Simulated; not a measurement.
Planning a run of the program on GaSe (layers cut from the bulk crystal). The input:

```yaml
crystal:
  lattice:
    - [3.7727289166, 0.0, 0.0]
    - [-1.8863644583, 3.2672790834, 0.0]
    - [0.0, 0.0, 32.8]
  atoms:
    - { symbol: Se, position: [0.0, 0.0, 0.426744837] }
    - { symbol: Ga, position: [0.3333333333, 0.6666666667, 0.4627196922] }
    - { symbol: Ga, position: [0.3333333333, 0.6666666667, 0.5372802721] }
    - { symbol: Se, position: [0.0, 0.0, 0.573255163] }
  periodic: [true, true, false]
kpoints:
  mp_grid: { grid: [6, 6, 1] }
hamiltonian:
  xc: pbe
scf:
  occupations: { method: fixed }
gw:
  n_empty_bands: 107
  ecut_chi: 24.0
  qp_bands: [v2, c2]
  qp_kpoints: band_edges
  screening: { model: contour_deformation }
```

```sh
dft run input.yaml --threads 3 --pin off --max-ram 92160MiB --backend cuda --events-out ev --progress --plain --runs-dir out --devices 1 --max-vram 13GiB
```

**Question.** How long will it take on 1 × NVIDIA H100 80GB HBM3 (shared by 6 runs) with 3 threads of AMD EPYC 7R13 (Zen 3), shared host, and how much memory?

It took 20 s; on shared hardware allow 9.8 s to 39 s. Peak host memory was 1.3 GiB. The sizes that set the cost: 7921 plane waves a state, 7 irreducible k points, 136 bands summed, 129 plane waves in the screening and 7 SCF cycles.

The screening grows as filled bands × empty bands × pairs of k points, times the square of the screening basis for the matrix.

[Paths, hosts, dates, memory and timing lines, banners, echoed tables and standing remarks are left out of the program output.]

[Logs are printed without paths, hosts, clocks, repeated set-up lines and the standing remarks that a program may print on its own settings, such as how far it seeks lower states.]

[Runs of the session that timed out or met a known fault of the program may be left out.]

[Cells called generated may have been cut or substituted from an entry of the Crystallography Open Database or the Materials Project.]

[Hosts, paths, dates, database ids (printed as entryN), source tags and the programs' standing remarks are cut or masked in the printed files.]
